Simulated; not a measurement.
# The hydrogen on a lattice site H_C in SiC (F-43m) at charge +1, part 2 of 2

One charge state (+1) of a hydrogen on a lattice site in SiC (F-43m), run in a cell of 54 host atoms with 1 C taken out and 1 H put in.

Plane-wave PAW DFT, r2SCAN; relaxation and single points of a defect supercell at fixed charge in a uniform background.

So far: Starting point; Geometry, r2SCAN.

## (3) Single point on the relaxed structure

Level of this step: plane-wave PAW DFT, r2SCAN; single point of a charged defect supercell on the structure relaxed with r2SCAN; PAW set soft_1.

This run also reports how far each state near the gap is spread.

Input file qp1.point/input.yaml:

```yaml
crystal:
  checkpoint: "../qp1.relax.run"
  host: checkpoint
total_charge: 1
basis:
  ecutwfc: 500
  xc_grid: 2
hamiltonian:
  xc: r2scan
  pseudopotentials: { kind: paw, paw: { folder: soft_1 } }
kpoints:
  mp_grid: { grid: [2, 2, 2], shift: [0.5, 0.5, 0.5] }
scf:
  occupations: { method: fixed }
  max_iter: 100
output:
  forces: true
  eigenvalues: true
  charged_corrections:
    epsilon: 7.06
    static_epsilon: 10.43
    defect_position: [0.416667, 0.416667, 0.416667]
  eigenstates: { localisation: true }
  populations: true
  band_densities: [{ bands: [v1, v1] }, { bands: [c1, c1] }]
  write_density: true
  write_potential: true
  volumetric_format: npy
checkpoint:
  read: "../qp1.relax.run"
  write: "../qp1.point.run"
  compress: false
  write_wavefunctions: false
  write_every: 100000
```

Launch:

```sh
dft run input.yaml --threads 4 --pin off --max-ram 7536MiB --backend cpu --events-out ev --progress --plain --runs-dir out
```

Numbers of over 12 decimals in the logs are rounded to 6 here.

What it wrote:

```text
[...]
crystal.checkpoint: the structure is that of <dir>, a `relax` run, at its step 13: its result, under r2scan at a charge of 1 e; 54 atoms read, 0 with a starting moment; crystal.structure_sha256 for this input is
[...]
Crystal: 54 atoms, lattice volume = 558.142 Å³
Basis set: ecut = 500 eV, 14163 PW (Γ), exchange–correlation on 144×144×144 points (8 copies of the dense FFT grid, shifted against one another)
Bands: 160, of which v1, the nominal top of the filled ones, is band 106 counted from 1 (105 counted from 0)
Symmetry: 1 space group operations
[...]
k-points: 4 of 8 (time reversal used)
[...]
SCF iter   1: F=—  HF=-23836.272274 eV  |F-HF|=—  |Δ(HF+E_count)|=         —  Δρ=1.11e-6  dr2=6.26e-9  dr2_τ=1.97e-10  ethr=9.35e-12  ⟨swp⟩=3.0  Hψ=1493  notcnv=0
[...]
SCF iter   2: F=-23836.272274 eV  HF=-23836.272274 eV  |F-HF|=2.01e-9  |Δ(HF+E_count)|=   3.10e-9  Δρ=7.28e-7  dr2=2.77e-9  dr2_τ=3.25e-11  ethr=2.95e-12  ⟨swp⟩=7.5  Hψ=3072  notcnv=0
SCF 1 converged in 2 iterations: F = -23836.272274 eV  dr2 = 2.77e-9
[...]
SCF converged after 2 iterations
Free energy (F): -23836.272274 eV
[...]
Internal energy: -23836.272274 eV  (E = F + TS)
E sigma→0 (E₀):  -23836.272274 eV
Fermi energy:    9.889412 eV
[...]
--- Forces (eV/Å), atoms counted from 1 ---
  atom   1  Si     0.00197847     0.00724781    -0.00196543
  atom   2  C      0.00058028    -0.00040402    -0.00038804
  [... 13 atoms left out ...]
  atom  16  C      0.00339255     0.00127914     0.00002109
  [... 9 atoms left out ...]
  atom  26  C     -0.00221767    -0.00036194    -0.00335656
  atom  27  Si     0.00453208     0.00683006     0.00516659
  atom  28  H     -0.01280626     0.01137647    -0.01562776
  atom  29  Si    -0.00495094    -0.00149055     0.00166390
  atom  30  C     -0.00791154     0.00835478    -0.00641606
  [... 2 atoms left out ...]
  atom  33  Si     0.00978753    -0.00660800     0.01721973
  [... 6 atoms left out ...]
  atom  40  C      0.00215004    -0.00385089    -0.00448279
  [... 4 atoms left out ...]
  atom  45  Si    -0.01372067     0.00297862     0.00592901
  atom  46  C     -0.00339508     0.00575361     0.00160033
  [... 8 atoms left out ...]
  max |Σ_I F_I| component: 7.83e-3 eV/Å
--- Charged-cell corrections in eV (Makov–Payne, q = +1.000 e, ε = 7.060 of the electrons, 10.430 with the ions) ---
[...]
E_corr1          = +0.357746  (monopole, q²α_M/2εL)
  F Makov-Payne    = n/a  (the rows are of the electrons' constant alone; dft place-levels tells what screens the charge)
[...]
--- Band table (eV) ---
[...]
[... further k-points left out ...]
--- Löwdin populations: 54 sites ---
  site symbol       q [e]
     0     Si      2.9342
     1      C      4.9650
  [... 13 atoms left out ...]
    15      C      4.9340
  [... 9 atoms left out ...]
    25      C      4.9170
    26     Si      3.2590
    27      H      1.1539
    28     Si      3.2676
    29      C      4.9169
  [... 2 atoms left out ...]
    32     Si      2.9703
  [... 6 atoms left out ...]
    39      C      4.9339
  [... 4 atoms left out ...]
    44     Si      2.9699
    45      C      4.9590
  [... 8 atoms left out ...]
  spilling = 0.010136 (of n_electrons = 212.000000)
--- Band densities, each state counted as filled ---
  window                                       electrons  max residual (eV)  cut levels
  bands: [v1, v1]                               2.000000             3.4e-9           0
  bands: [c1, c1]                               2.000000             4.2e-5           0
```

The job ended after 17 s (4 threads of Intel Xeon Platinum 8259CL at 2.50GHz (Skylake/Cascade Lake), shared host; peak memory 2.4 GiB).

States next to the filling edge at the first k-point, on the run's own zero (eigenstates.tsv). The participation number counts the atoms that a state is spread over, of 54; bands count from 0.

```csv
spin,band,energy (eV),occupation,participation,largest share on,share
both,100,8.431,2.00,33.7,C6,0.05
both,101,8.513,2.00,35.9,C26,0.05
both,102,8.552,2.00,36.5,C50,0.05
both,103,9.010,2.00,32.6,C6,0.05
both,104,9.021,2.00,31.7,C14,0.05
both,105,9.889,2.00,12.6,Si27,0.18
both,106,11.770,0.00,15.7,Si45,0.13
both,107,11.885,0.00,20.6,Si29,0.16
both,108,12.109,0.00,34.9,Si27,0.08
both,109,12.287,0.00,46.1,Si27,0.06
both,110,12.318,0.00,45.7,Si33,0.04
```

Under r2SCAN at the first k-point of a 2×2×2 shifted mesh, the highest filled state is spread over 13 of 54 atoms, and the lowest empty one, 1.88 eV above it, is spread over 16 of 54 atoms.

Valence electrons by atom (Löwdin), nearest atoms first, with the excess over far atoms of the same element, which can also hold differences between inequivalent host sites (the log counts sites from 0):

```csv
atom,distance from the centre (Å),electrons,excess
H28,1.00,1.154,-
Si29,1.90,3.268,0.334
Si27,1.91,3.259,0.326
Si45,2.03,2.970,0.037
Si33,2.04,2.970,0.037
C30,3.00,4.917,-0.046
C26,3.00,4.917,-0.046
C40,3.03,4.934,-0.029
```

Smooth density of the highest filled band in the ac plane at fractional y = 0.417, through the centre, with atoms of C within 0.45 Å of it.

Values in units of 1e-2 Å⁻³, 13 rows by 16 columns, each cell a mean:
```
0.6 0.1 0.1 0.0 0.3 1.0 1.1 0.4 0.1 0.1 0.1 0.1 0.3 0.6 0.7 1.0
2.7 0.4 0.1 0.0 0.3 1.2 1.3 0.4 0.1 0.0 0.1 0.1 0.1 0.1 0.6 2.4
5.0 1.6 0.8 0.4 0.2 0.7 1.7 0.4 0.1 0.0 0.1 0.4 0.3 0.1 0.2 1.3
0.4 3.7 4.9 1.2 0.2 0.2 1.2 1.7 0.6 0.1 0.1 0.3 0.3 0.2 0.1 0.1
0.5 1.0 1.2 0.5 1.4 1.5 0.6 0.9 0.8 0.3 0.1 0.1 0.1 0.1 0.1 0.2
0.4 0.4 0.1 1.9 6.7 8.4 3.7 0.6 0.1 0.1 0.1 0.1 0.1 0.0 0.1 0.1
1.3 1.9 0.7 2.0 7.0 8.8 4.7 0.9 0.2 0.2 0.8 0.7 1.0 0.4 0.5 1.4
5.8 4.4 4.7 1.1 6.3 9.0 4.0 0.7 1.5 1.2 1.2 3.5 2.7 2.1 0.8 2.5
2.1 0.8 1.9 1.2 1.8 6.5 4.6 0.8 2.7 4.4 1.6 1.0 0.9 0.9 0.7 1.0
0.3 0.2 0.2 0.5 0.3 1.0 1.8 0.7 0.4 1.5 1.2 0.2 0.2 0.1 0.1 0.2
0.2 0.2 0.0 0.1 0.1 0.1 0.4 0.3 0.1 0.2 0.9 1.5 0.5 0.1 0.0 0.1
0.3 0.5 0.2 0.0 0.2 0.7 1.5 1.8 0.5 0.1 0.7 2.6 1.4 0.4 0.1 0.1
0.2 0.4 0.4 0.1 0.3 1.1 1.5 0.6 0.6 0.3 0.1 0.2 1.8 1.8 0.5 0.2
```
Columns run along a (9.2 Å), rows up along c (9.2 Å). Atoms in or near the plane, at fractional coordinates: C at (0.08, 0.08), C at (0.08, 0.42), C at (0.08, 0.75), C at (0.41, 0.09), C at (0.41, 0.74), C at (0.75, 0.08), C at (0.75, 0.42), C at (0.74, 0.75).

Smooth density of the lowest empty band in the ac plane at fractional y = 0.417, through the centre, with atoms of C within 0.45 Å of it.

Ten steps, logarithmic in the rise over the least value, from '0' (0.00 Å⁻³) to '9' (0.10 Å⁻³), each cell a mean:
```
21000012333221123331145654
21000001233221112221023443
32100001122211101100001223
54210001233211000010000123
66431001234420000012100024
56553201234421000012320013
34565311134321110001221002
12354332213321122100121110
00122234431111123210001110
11111245543110023321000111
11111245554321013431001112
33211245554333313552122223
54442345543345542564443334
66564356653257774466665434
56565356664358997455576643
34444346765458998534345553
22222224565457898633322443
11011112344445787533331122
10000011221223455423432100
11000011333211222244332110
22210001245431012565311001
12210000234432123576442100
12221111234322224555675421
11111122333321233442466653
```
Columns run along a (9.2 Å), rows up along c (9.2 Å). Atoms in or near the plane, at fractional coordinates: C at (0.08, 0.08), C at (0.08, 0.42), C at (0.08, 0.75), C at (0.41, 0.09), C at (0.41, 0.74), C at (0.75, 0.08), C at (0.75, 0.42), C at (0.74, 0.75).

Electrostatic potential energy in the ac plane at fractional y = 0.417, through the centre, with atoms of C within 0.45 Å of it. With pseudopotentials it is smooth inside the atoms' cores, unlike the true potential.

Values in eV, 13 rows by 16 columns, each cell a mean:
```
-12   6  10   7 -10 -16   2  10   9  -3 -17  -3   9  10   4 -16
  0   7  12  12   9   2   5  11  12  10   4   2   9  12  12   6
-21 -24   5  11  11  -6 -25  -2  11  11   2 -29 -15   9  11   8
 -9 -36 -13   4   1  -1 -32 -29   3  -1   0 -19 -34  -2   0  -2
 -6   4   6   3 -14  -8   4   2   6  -9 -18  -1   5   7  -2 -19
 -1   8  12  11   3  -2   6  12  12   7  -3   0   9  12  10   1
-13 -10   9  12  12  11  11  12  12  12   6 -14  -4  11  12   9
-17 -43 -11   5   4   9  12  11   9   6   4 -26 -40  -3   6   5
 -5  -4   0   2 -14  -7   8  11   7  -5 -17  -6  -7   1  -2 -17
 -9   6  11  10   1  -3   6  11  11   4 -13 -13   5  11   7  -8
 -1   3  11  12  11   1  -4   9  12  12   6  -2   5  11  12   9
-20 -38  -5   9   8  -6 -41 -22   8   8   4 -31 -30   4   9   8
 -3 -21 -13   2 -10  -3  -9 -15   3  -7  -7  -7 -26  -6  -1  -9
```
Columns run along a (9.2 Å; values clipped at the 3rd and 97th percentile), rows up along c (9.2 Å). Atoms in or near the plane, at fractional coordinates: C at (0.08, 0.08), C at (0.08, 0.42), C at (0.08, 0.75), C at (0.41, 0.09), C at (0.41, 0.74), C at (0.75, 0.08), C at (0.75, 0.42), C at (0.74, 0.75).

## (4) One more run at this charge

The first relaxation is repeated from another random start, with a change in its input.

Input file qp1.try0/input.yaml:

```yaml
crystal:
  lattice:
    - [0.0, 6.53488873, 6.53488873]
    - [6.53488873, 0.0, 6.53488873]
    - [6.53488873, 6.53488873, 0.0]
  atoms:
    - { symbol: Si, position: [0.0, 0.0, 0.0] }
    - { symbol: C, position: [0.08333333, 0.08333333, 0.08333333] }
[... 13 atom lines left out ...]
    - { symbol: C, position: [0.08333333, 0.75, 0.41666667] }
[... 10 atom lines left out ...]
    - { symbol: Si, position: [0.33333333, 0.33333333, 0.33333333] }
    - { symbol: H, position: [0.41666667, 0.41666667, 0.41666667] }
    - { symbol: Si, position: [0.33333333, 0.33333333, 0.66666667] }
    - { symbol: C, position: [0.41666667, 0.41666667, 0.75] }
[... 1 atom line left out ...]
    - { symbol: C, position: [0.41666667, 0.75, 0.08333333] }
    - { symbol: Si, position: [0.33333333, 0.66666667, 0.33333333] }
    - { symbol: C, position: [0.41666667, 0.75, 0.41666667] }
[... 5 atom lines left out ...]
    - { symbol: C, position: [0.75, 0.08333333, 0.41666667] }
[... 3 atom lines left out ...]
    - { symbol: C, position: [0.75, 0.41666667, 0.08333333] }
    - { symbol: Si, position: [0.66666667, 0.33333333, 0.33333333] }
    - { symbol: C, position: [0.75, 0.41666667, 0.41666667] }
[... 7 atom lines left out ...]
    - { symbol: C, position: [0.75, 0.75, 0.75] }
  host:
    repeats: [3, 3, 3]
    atoms:
      - { symbol: Si, position: [0.0, 0.0, 0.0] }
      - { symbol: C, position: [0.25, 0.25, 0.25] }
total_charge: 1
basis:
  ecutwfc: 500
  xc_grid: 2
hamiltonian:
  xc: r2scan
  pseudopotentials: { kind: paw, paw: { folder: soft_1 } }
kpoints:
  mp_grid: { grid: [2, 2, 2], shift: [0.5, 0.5, 0.5] }
scf:
  occupations: { method: fixed }
  max_iter: 100
output:
  forces: true
  charged_corrections:
    epsilon: 7.06
    static_epsilon: 10.43
    defect_position: [0.416667, 0.416667, 0.416667]
relax:
  f_tol: 0.02
  max_steps: 40
  random_displacement: { amplitude: 0.05, seed: 8409 }
magnetization:
  spin_polarized: true
  initial_magnetization: 2
  spin_locking: { lock_magnetization: hard }
```

What it wrote:

```text
[...]
Warning: This run holds its total moment fixed (magnetization.spin_locking.lock_magnetization: hard) and mixes its density by anderson or broyden (scf.mixing.algorithm, typed or taken by auto). [...]
[...]
Crystal: 54 atoms, lattice volume = 558.142 Å³
Basis set: ecut = 500 eV, 14163 PW (Γ), exchange–correlation on 144×144×144 points (8 copies of the dense FFT grid, shifted against one another)
Bands: 161, of which v1, the nominal top of the filled ones, is band 106 counted from 1 (105 counted from 0)
Symmetry: 1 space group operations
k-points: 4 of 8 (time reversal used)
[...]
Starting moments: Σ|m| = 2 μB on 54 of 54 sites
[...]
SCF iter   1: F=—  HF=-23871.469990 eV  |F-HF|=—  |Δ(HF+E_count)|=         —  Δρ=7.38e-2 (↑7.17e-2 ↓7.38e-2)  dr2=1.52e2  dr2_τ=3.72e0  dr2_m=1.02e-1  M=2.000 μB ∫|m|=2.000 μB  β_m=1.20  ethr=3.10e-3  ⟨swp⟩=5.0  Hψ=4494  notcnv=0  defer=412
[...]
spin=Collinear: Resta preconditioning applied to the charge; magnetization (m = ρ↑ − ρ↓) channel mixes plain (no charge-response kernel on spin).
SCF iter   2: F=—  HF=-23841.824190 eV  |F-HF|=—  |Δ(HF+E_count)|=    2.96e1  Δρ=4.20e-2 (↑4.20e-2 ↓4.18e-2)  dr2=4.84e1  dr2_τ=2.02e-1  dr2_m=4.45e-3  M=2.000 μB ∫|m|=2.072 μB  β_m=1.20  ethr=3.10e-3  ⟨swp⟩=3.0  Hψ=2257  notcnv=0  defer=418  κ⁻¹=1.0e0(r=1)
[...]
SCF iter  13: F=-23833.224585 eV  HF=-23833.224585 eV  |F-HF|=8.40e-8  |Δ(HF+E_count)|=   2.24e-6  Δρ=6.88e-6 (↑6.48e-6 ↓6.88e-6)  dr2=7.54e-7  dr2_τ=4.49e-9  dr2_m=1.26e-8  M=2.000 μB ∫|m|=2.151 μB  ethr=1.43e-9  ⟨swp⟩=4.0  Hψ=3448  notcnv=0
SCF 1 converged in 13 iterations: F = -23833.224585 eV  dr2 = 7.54e-7
[...]
relax step   1: F+E_penalty+E_count = -23833.22458530 eV  Δ(F+E_penalty+E_count) = +0.000e0 eV  max|allowed force component| = 2.478e0 eV/Å  Δτ_max = 0.0000 Å  (13 SCF iters, dr2 threshold 1.00e-5 eV, accepted)
[...]
relax step   2: F+E_penalty+E_count = -23834.92426899 eV  Δ(F+E_penalty+E_count) = -1.700e0 eV  max|allowed force component| = 1.209e0 eV/Å  Δτ_max = 0.1555 Å  (11 SCF iters, dr2 threshold 1.00e-4 eV, accepted)
[...]
relax step   5: F+E_penalty+E_count = -23835.58446187 eV  Δ(F+E_penalty+E_count) = -2.852e-2 eV  max|allowed force component| = 1.440e-1 eV/Å  Δτ_max = 0.1406 Å  (8 SCF iters, dr2 threshold 2.22e-5 eV, accepted)
[...]
relax step   9: F+E_penalty+E_count = -23835.59450500 eV  Δ(F+E_penalty+E_count) = -1.179e-3 eV  max|allowed force component| = 1.391e-2 eV/Å  Δτ_max = 0.0392 Å  (10 SCF iters, accepted)
NSCF: frozen V_eff on 4 k-points
[...]
SCF 10 converged in 2 iterations: F = -23835.594505 eV  dr2 = 1.03e-8
[...]
SCF converged after 2 iterations
Stability not checked: this state was not tested for a lower state beside it, because the mixer in use, unlike msr1, does not test its closes by its own steps (another_mixer; see scf.mixing.algorithm and scf.lower_state_search)
Magnetization: 2.0000 μB (107.0000 up, 105.0000 down)
Absolute magnetization: 2.1274 μB (∫|ρ↑−ρ↓|, with the PAW one-centre terms)
[...]
Per-site moments (μB) at R_I (Å): [(0.000531048, 0.777268), (5.574476282117437e-5, 0.775115), (0.00935119, 0.774880), [... 51 left out ...]
Free energy (F): -23835.594505 eV
[...]
Internal energy: -23835.594505 eV  (E = F + TS)
E sigma→0 (E₀):  -23835.594505 eV
Fermi energy:    11.084290 (↑ 11.232333, ↓ 9.016915) eV
[...]
--- Forces (eV/Å), atoms counted from 1 ---
  atom   1  Si     0.00126761    -0.00066774    -0.00103990
  atom   2  C     -0.00153899    -0.00072198     0.00140598
  [... 9 atoms left out ...]
  atom  12  C     -0.00059267    -0.00416344     0.00066061
  [... 3 atoms left out ...]
  atom  16  C      0.00220817    -0.00121656     0.00061092
  [... 10 atoms left out ...]
  atom  27  Si     0.01381267     0.00538752     0.00284047
  atom  28  H     -0.00725187    -0.00310530    -0.01401970
  atom  29  Si    -0.01208526     0.00237448     0.00448457
  atom  30  C      0.00484436    -0.00006300    -0.00037010
  [... 2 atoms left out ...]
  atom  33  Si    -0.00633956    -0.00589041     0.00013955
  atom  34  C      0.00056388     0.00135956    -0.00065356
  [... 10 atoms left out ...]
  atom  45  Si     0.00602819     0.00525569    -0.00311322
  atom  46  C     -0.00381268    -0.00186206     0.00172850
  [... 8 atoms left out ...]
  max |Σ_I F_I| component: 6.24e-3 eV/Å
--- Charged-cell corrections in eV (Makov–Payne, q = +1.000 e, ε = 10.430) ---
[...]
E_corr1          = +0.242156  (monopole, q²α_M/2εL)
[...]
--- Band table (eV; the first three rows and the last of 8) ---
[...]
[... further k-points left out ...]
--- Relaxed structure (9 steps of the walk, 8 accepted, 0 SCFs on fresh bases) ---
  F+E_penalty+E_count = -23835.59450500 eV   max|allowed force component| = 1.391e-2 eV/Å
  atoms:
    - { symbol: Si, position: [-9.323379435171924e-5, 0.001046, -0.000577] }
    - { symbol: C, position: [0.083371, 0.084530, 0.082759] }
    [... 9 atoms left out ...]
    - { symbol: C, position: [0.081610, 0.418535, 0.749675] }
    [... 3 atoms left out ...]
    - { symbol: C, position: [0.085592, 0.748626, 0.416384] }
    [... 10 atoms left out ...]
    - { symbol: Si, position: [0.326260, 0.327242, 0.330935] }
    - { symbol: H, position: [0.372313, 0.373855, 0.449197] }
    - { symbol: Si, position: [0.328233, 0.329732, 0.680384] }
    - { symbol: C, position: [0.417302, 0.418484, 0.749905] }
    [... 2 atoms left out ...]
    - { symbol: Si, position: [0.332805, 0.685138, 0.325451] }
    - { symbol: C, position: [0.419000, 0.751624, 0.417133] }
    [... 10 atoms left out ...]
    - { symbol: Si, position: [0.684038, 0.333989, 0.325104] }
    - { symbol: C, position: [0.750404, 0.420128, 0.417060] }
    [... 8 atoms left out ...]
```

Elapsed: 8 min, on 4 threads; peak memory 2.8 GiB; 30 min of CPU time.

The change under test: higher spin. Keys that steer the run, such as step limits, occupations and the start, can differ too, as the input shows.

Relaxation path:

```csv
step,energy less that of the first step (eV),largest force component (eV/Å)
1,0.0000,2.4784
2,-1.6997,1.2090
3,-2.1904,0.5373
4,-2.3314,0.3350
5,-2.3599,0.1440
6,-2.3635,0.1049
7,-2.3687,0.0390
8,-2.3674,0.0690
9,-2.3699,0.0139
```

Relaxation step 8 was tried and not accepted.

The atoms that moved most (Å, from the sites as typed, ahead of the random displacement, the mean shift of all atoms taken out):

```csv
atom,dx,dy,dz,length
H28,-0.072,-0.074,-0.571,0.580
Si45,-0.054,0.063,0.117,0.143
Si33,0.065,-0.052,0.116,0.143
Si27,-0.060,-0.059,-0.087,0.121
Si29,0.062,0.059,-0.058,0.103
C34,0.009,0.021,0.025,0.034
Si51,0.005,0.006,0.032,0.033
Si49,-0.001,-0.001,0.033,0.033
```

With the change (higher spin) the relaxation ends 0.678 eV above the first.

From the caveats of place-levels on the r2SCAN run of this state at a 2×2×2 shifted mesh, each cut to its opening words:

- charge +1: it parts from the run at its places by a charge that spreads by about 1.8 Å along one vector (1.3 Å or more is wide), by its potential at epsilon 7.06, taken [...]
- charge +1: its alignment with the host at atomic sites is doubtful: the mean over the far sites moves by -0.1274 eV from their farther parts to their nearer, more than [...]

The relaxation ends 44 meV an atom lower than the displaced start, with a largest force component of 0.014 eV/Å.

## (5) What came out

```json
{"charge": "+1", "total moment": "none, the run has no spin polarisation", "energy gained in the first finished relaxation of this state as set up": "2.83 eV, from the randomly displaced start", "largest displacement from the ideal sites": "1.01 Å", "neighbours of H28": "Si 1.63, Si 1.64, C 2.49, C 2.50, C 2.50, C 2.50 Å", "move of H28 off its site": "1.01 Å", "highest filled state at the first k-point": "spread over 13 of 54 atoms", "lowest empty state at the first k-point": "1.88 eV above it, spread over 16 of 54 atoms"}
```

In words: At charge +1 the cell relaxes by 2.83 eV from its start (a figure that depends in part on that start) in its first finished relaxation; after the last one (r2SCAN) atoms stand up to 1.01 Å from the ideal sites; at the first k-point the highest filled state is spread over 13 of 54 atoms and the lowest empty one lies 1.88 eV above it. place-levels (r2SCAN) holds charge +1 at 0 μB, and puts (+2/+1) at 0.48 eV and (+1/0) at 1.62 eV above the valence top, with a gap of 1.71 eV. The energy fell by 2.825 eV from the randomly displaced start; against the sites as typed, H28 ends farthest off, by 1.01 Å, once the mean shift is taken out. H28 ends 1.00 Å from where it was put, so the defect's name tells the start alone. Against a neutral run at the same places, place-levels reads the difference in charge as wide (1.80 Å where it is widest against the cell, wide from 1.31 Å); the carrier so read can be that of either run. With the change (higher spin) the relaxation ends 0.678 eV above the first. What this leaves open: r2SCAN makes the gap too small and tends to spread out bound carriers.

[Logs are printed without paths, hosts, clocks, repeated set-up lines and the standing remarks that a program may print on its own settings, such as how far it seeks lower states.]

[Hosts, paths, dates, database ids (printed as entryN), source tags and the programs' standing remarks are cut or masked in the printed files.]

[A defect's name tells the site on which it was built; relaxed atoms can leave that site.]

[For some hosts the program warned that the k-mesh of the response run may be too coarse for force constants and the static dielectric constant; such warnings are not shown here.]
